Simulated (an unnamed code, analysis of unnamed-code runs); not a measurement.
# C_N (−1) in a 72-atom cell of AlN (P6_3mc), part 2 of 2

Aim: the structure, spin and electronic states of C_N in AlN (P6_3mc) with charge −1. The model is a cell of 72 host atoms with 1 N taken out and 1 C put in.

unnamed code; plane-wave PAW DFT, PBE; relaxation and single points of a defect supercell at fixed charge in a uniform background.

So far: The starting structure; Relaxation, PBE.

### Step 3. Single point

Level of this step: plane-wave PAW DFT, PBE; single point of a charged defect supercell on the structure relaxed with PBE; PAW set soft_1 (unnamed code).

Defect states can disperse in a cell of this size, so the energy is taken again at a 2×2×2 shifted mesh, on the relaxed structure. This run also reports how far each state near the gap is spread.

The sampling is now a 2×2×2 shifted mesh.

Input file qm1.point/input.yaml:

```yaml
crystal:
  checkpoint: "../qm1.relax_smeared.run"
  host: checkpoint
total_charge: -1
basis:
  ecutwfc: 420
  xc_grid: 2
hamiltonian:
  xc: pbe
  pseudopotentials: { kind: paw, paw: { folder: soft_1 } }
kpoints:
  mp_grid: { grid: [2, 2, 2], shift: [0.5, 0.5, 0.5] }
scf:
  occupations: { method: fermi_dirac, width: 0.01 }
  max_iter: 80
output:
  forces: true
  eigenvalues: true
  charged_corrections:
    epsilon: [4.49, 4.49, 4.72]
    static_epsilon: [8.15, 8.15, 9.65]
    defect_position: [0.555556, 0.444444, 0.440382]
  eigenstates: { localisation: true }
  populations: true
  band_densities: [{ bands: [v1, v1] }, { bands: [c1, c1] }]
  write_density: true
  write_potential: true
  volumetric_format: npy
checkpoint:
  read: "../qm1.relax_smeared.run"
  write: "../qm1.point.run"
  compress: false
  write_wavefunctions: false
  write_every: 100000
```

The run is started by

```sh
$ dft run input.yaml --threads 4 --pin off --max-ram 7536MiB --backend cpu --events-out ev --progress --plain --runs-dir out
```

Numbers of over 12 decimals in the logs are rounded to 6 here.

Output:

```text
[...]
crystal.checkpoint: the structure is that of <dir>, a `relax` run, at its step 5: its result, under pbe at a charge of -1 e; 72 atoms read, 0 with a starting moment; crystal.structure_sha256 for this input is
[...]
Crystal: 72 atoms, lattice volume = 766.132 Å³
Basis set: ecut = 420 eV, 14913 PW (Γ), exchange–correlation on 128×128×144 points (8 copies of the dense FFT grid, shifted against one another)
Bands: 216, of which v1, the nominal top of the filled ones, is band 144 counted from 1 (143 counted from 0)
Symmetry: 1 space group operations
[...]
k-points: 4 of 8 (time reversal used)
[...]
Stability of the state it starts from, as read at its close in the unpolarized treatment: not read negative (Ritz values of 1 − χ₀K, real part plus size of imaginary part, from 1.1 to 1.8, by its mixing steps under no symmetry)
[...]
iter 1 solved again at ethr=3.91e-5 eV; its pass at ethr=3.10e-3 eV (dr2=1.13e-1 eV) is discarded
[...]
SCF iter   7: F=-33127.838780 eV  HF=-33127.838780 eV  |F-HF|=5.28e-9  |Δ(HF+E_count)|=   5.94e-8  Δρ=3.51e-6  dr2=8.84e-8  ethr=3.47e-11  ⟨swp⟩=9.2  Hψ=5431  notcnv=0
SCF 1 converged in 7 iterations: F = -33127.838780 eV  dr2 = 8.84e-8
[...]
SCF converged after 7 iterations
Free energy (F): -33127.838780 eV
[...]
Internal energy: -33127.838780 eV  (E = F + TS)
E sigma→0 (E₀):  -33127.838780 eV
Fermi energy:    9.668157 eV
[...]
--- Forces (eV/Å), atoms counted from 1 ---
  atom   1  Al    -0.00070842     0.00117907     0.07884272
  atom   2  Al     0.00316887     0.00357797     0.06401714
  [... 23 atoms left out ...]
  atom  26  Al    -0.00129923    -0.03891389     0.07440442
  [... 1 atom left out ...]
  atom  28  N     -0.00292920     0.01414800    -0.05949447
  [... 3 atoms left out ...]
  atom  32  N     -0.00221300     0.00823282    -0.07315866
  atom  33  Al     0.00105458    -0.00064993     0.04341366
  atom  34  Al    -0.03571454     0.02043205     0.07525924
  atom  35  C      0.00346642    -0.00153306    -0.11906344
  atom  36  N      0.01048679    -0.00580150    -0.06025244
  atom  37  Al     0.00100380    -0.00025160     0.07186661
  [... 20 atoms left out ...]
  atom  58  Al     0.03305417     0.02109250     0.07342662
  [... 1 atom left out ...]
  atom  60  N     -0.01424707    -0.00639113    -0.06003304
  [... 12 atoms left out ...]
  max |Σ_I F_I| component: 3.31e-4 eV/Å
[...]
F Makov-Payne    = n/a  (the rows are of the electrons' constant alone; dft place-levels tells what screens the charge)
[...]
--- Band table (eV) ---
[...]
[... further k-points left out ...]
--- Löwdin populations: 72 sites ---
  site symbol       q [e]
     0     Al      1.9331
     1     Al      1.9303
  [... 23 atoms left out ...]
    25     Al      1.9909
  [... 1 atom left out ...]
    27      N      6.0162
  [... 3 atoms left out ...]
    31      N      6.0220
    32     Al      1.9945
    33     Al      1.9910
    34      C      5.2619
    35      N      6.0162
    36     Al      1.9269
  [... 20 atoms left out ...]
    57     Al      1.9909
  [... 1 atom left out ...]
    59      N      6.0162
  [... 12 atoms left out ...]
  spilling = 0.007712 (of n_electrons = 288.000000)
--- Band densities, each state counted as filled ---
  window                                       electrons  max residual (eV)  cut levels
  bands: [v1, v1]                               2.000000             3.1e-9           0
  bands: [c1, c1]                               2.000000             3.9e-5           0
```

Elapsed: 56 s, on 4 threads of Arm Neoverse V1, shared host; peak memory 3.1 GiB; 3.7 min of CPU time.

Under PBE at a 2×2×2 shifted mesh the largest force component on this structure is 0.12 eV/Å, so it isn't at rest in these settings.

States next to the filling edge at the first k-point, on the run's own zero (eigenstates.tsv). The participation number counts the atoms that a state is spread over, of 72; bands count from 0.

| spin | band | energy (eV) | occupation | participation | largest share on | share |
| --- | --- | --- | --- | --- | --- | --- |
| both | 138 | 6.515 | 2.00 | 27.5 | N39 | 0.12 |
| both | 139 | 6.553 | 2.00 | 37.2 | N12 | 0.04 |
| both | 140 | 6.642 | 2.00 | 41.9 | N67 | 0.04 |
| both | 141 | 7.373 | 2.00 | 4.6 | C35 | 0.44 |
| both | 142 | 7.531 | 2.00 | 4.7 | C35 | 0.44 |
| both | 143 | 7.595 | 2.00 | 5.0 | C35 | 0.42 |
| both | 144 | 12.116 | 0.00 | 67.4 | Al53 | 0.02 |
| both | 145 | 12.130 | 0.00 | 68.2 | Al1 | 0.02 |
| both | 146 | 12.245 | 0.00 | 65.1 | N4 | 0.03 |
| both | 147 | 12.443 | 0.00 | 66.8 | Al6 | 0.03 |
| both | 148 | 12.479 | 0.00 | 66.8 | Al41 | 0.03 |

Under PBE at the first k-point of a 2×2×2 shifted mesh, the highest filled state is spread over 5 of 72 atoms, and the lowest empty one, 4.52 eV above it, is spread over 67 of 72 atoms.

Löwdin populations of the atoms near the centre, and their excess over far atoms of the same element, which can also hold differences between inequivalent host sites (the log counts sites from 0):

| atom | distance from the centre (Å) | electrons | excess |
| --- | --- | --- | --- |
| C35 | 0.03 | 5.262 | - |
| Al33 | 1.89 | 1.995 | 0.060 |
| Al26 | 1.90 | 1.991 | 0.056 |
| Al58 | 1.90 | 1.991 | 0.056 |
| Al34 | 1.90 | 1.991 | 0.056 |
| Al37 | 3.03 | 1.927 | -0.008 |
| N28 | 3.13 | 6.016 | -0.003 |
| N60 | 3.13 | 6.016 | -0.003 |

Smooth density of the highest filled band in the ac plane at fractional y = 0.444, through the centre, with atoms of Al and N and C within 0.45 Å of it.

Ten steps, logarithmic in the rise over the least value, from '0' (0.00 Å⁻³) to '9' (0.32 Å⁻³), each cell a mean:
```
00000221000000000000012210
00000121000000000000012210
00000110000000000000001210
00000000000000000000000100
00000000000000000000000000
00000000000000000000000000
00000000000000000100000000
00000000001100000111000000
00000000000001110011000000
00000000000123443100000000
00000000002356665420000000
00000011002468987531000000
00012233102468997531012121
00013343102468997531013232
00011111002468997531001010
00000000001357886420000000
00000000000245554200000000
00000000000011111000000000
00000000001110001111000000
00000000000111001110000000
00000000000000000000000000
00000000000000000000000000
00000000000000000000000000
00000110000000000000001110
```
Columns run along a (9.4 Å), rows up along c (10.0 Å). Atoms in or near the plane, at fractional coordinates: Al at (0.22, 0.25), N at (0.22, 0.44), Al at (0.22, 0.75), N at (0.22, 0.94), Al at (0.56, 0.25), C at (0.56, 0.44), Al at (0.56, 0.74), N at (0.56, 0.94), Al at (0.89, 0.25), N at (0.89, 0.44), Al at (0.89, 0.75), N at (0.89, 0.94).

Smooth density of the lowest empty band in the ac plane at fractional y = 0.444, through the centre, with atoms of Al and N and C within 0.45 Å of it.

Ten steps, logarithmic in the rise over the least value, from '_' (0.02 × 1e-2 Å⁻³) to '@' (2.51 × 1e-2 Å⁻³), each cell a mean:
```
--++++==**%%%%**====++--==%%@@@@++::====--++%%@@@@++
::==----##@@@@##======::++%%@@@@**::====::++%%@@@@**
==++==--==##**++--==++----**##**==--==++==--**##**--
******++--::::--==++++++==--::----==++++++==------++
##******++::::--====++++++==----++++++++++++==--++**
******++==::..------====++--::::======--====--::==**
----====--::::--::....----::..::--::::..::--------==
......::--======::____::--------::....__..==++**++==
==--::--==++++==--::..::--------::::....--++******++
++++==============--------::::::::::----==++++++++++
++**++==--::::::--======--......::----======------==
==++++----++++--::--------======--::------::==++==--
::------**%%%%**--..::::==++****==::......==##%%%%++
__..__--**%%@@##==....__--++****++::......==##@@%%++
::--::::++****==::::::..::==**++--::::--::--++****--
========--::::--======----::----::::----==--------==
**++++++==::--==++======--::__..------======----==++
++++++==--::::--==----====::____::------====--::==++
--------::::::--::....::----::::::::::::::----------
::..::::----==--::..__::==++++++==::......==++**++==
++====----======--::----++++**++==--::::--++******++
******++==------====++++++++++++++++======++++++****
######++--....::==++****++--::--==++**++++==----==++
**##**++--++++--==++**++====++==::==++++==--++**==--
```
Columns run along a (9.4 Å), rows up along c (10.0 Å). Atoms in or near the plane, at fractional coordinates: Al at (0.22, 0.25), N at (0.22, 0.44), Al at (0.22, 0.75), N at (0.22, 0.94), Al at (0.56, 0.25), C at (0.56, 0.44), Al at (0.56, 0.74), N at (0.56, 0.94), Al at (0.89, 0.25), N at (0.89, 0.44), Al at (0.89, 0.75), N at (0.89, 0.94).

Valence density in the ac plane at fractional y = 0.444, through the centre, with atoms of Al and N and C within 0.45 Å of it. It is the smooth field of the valence electrons, not physical close to the nuclei.

Ten even steps from '0' (0.1 e/Å³) to '9' (3.4 e/Å³), each cell a mean:
```
00014885100025873100137962
00015995100027994100038972
00002552000013652000014531
00000111000001110000001110
00000000000000000000000000
00000000000000000000000000
11100000011100000011100000
11100000011000000011000000
00000000000000000000000000
00000000000000000000000000
00000000000000000000000000
00001331000012221000012321
00014884100023442100027962
00015995100024442100038982
00002552000012331000014541
00000110000001110000001110
00000000000000000000000000
00000000000000000000000000
11100000011100000011000000
11100000011100000011000000
00000000000000000000000000
00000000000000000000000000
00000000000000000000000000
00001221000001221000012321
```
Columns run along a (9.4 Å), rows up along c (10.0 Å). Atoms in or near the plane, at fractional coordinates: Al at (0.22, 0.25), N at (0.22, 0.44), Al at (0.22, 0.75), N at (0.22, 0.94), Al at (0.56, 0.25), C at (0.56, 0.44), Al at (0.56, 0.74), N at (0.56, 0.94), Al at (0.89, 0.25), N at (0.89, 0.44), Al at (0.89, 0.75), N at (0.89, 0.94).

From the caveats of place-levels on the PBE run of this state at a 2×2×2 shifted mesh, each cut to its opening words:

- charge −1: it parts from the run at its places by a charge that spreads by about 1.8 Å along one vector (1.7 Å or more is wide), by its potential at epsilon [4.49, 4.49, [...]

### Step 4. Outcome

```
charge                                                                 : −1
total moment                                                           : none, the run has no spin polarisation
energy gained in the first finished relaxation of this state as set up : 2.05 eV, from the randomly displaced start
largest displacement from the ideal sites                              : 0.07 Å
neighbours of C35                                                      : Al 1.89, Al 1.89, Al 1.89, Al 1.92, Al 3.00, N 3.11, N 3.11, N 3.11, N 3.15, N 3.15, N 3.15, N 3.15, N 3.15, N 3.15 Å
move of C35 off its site                                               : 0.03 Å
highest filled state at the first k-point                              : spread over 5 of 72 atoms
lowest empty state at the first k-point                                : 4.52 eV above it, spread over 67 of 72 atoms
```

At charge −1 the cell relaxes by 2.05 eV from its start (a figure that depends in part on that start) in its first finished relaxation; after the last one (PBE) atoms stand up to 0.07 Å from the ideal sites; at the first k-point the highest filled state is spread over 5 of 72 atoms and the lowest empty one lies 4.52 eV above it. place-levels (PBE) holds charge −1 at 0 μB. The energy fell by 2.051 eV from the randomly displaced start; against the sites as typed, Al37 ends farthest off, by 0.07 Å, once the mean shift is taken out. Against a neutral run at the same places, place-levels reads the difference in charge as wide (1.83 Å where it is widest against the cell, wide from 1.74 Å); the carrier so read can be that of either run. What this leaves open: PBE makes the gap too small and tends to spread out bound carriers; force components of up to 0.12 eV/Å remain in a run at the final settings.

[Logs are printed without paths, hosts, clocks, repeated set-up lines and the standing remarks that a program may print on its own settings, such as how far it seeks lower states.]

[Hosts, paths, dates, database ids (printed as entryN), source tags and the programs' standing remarks are cut or masked in the printed files.]

[A defect's name tells the site on which it was built; relaxed atoms can leave that site.]

[For some hosts the program warned that the k-mesh of the response run may be too coarse for force constants and the static dielectric constant; such warnings are not shown here.]
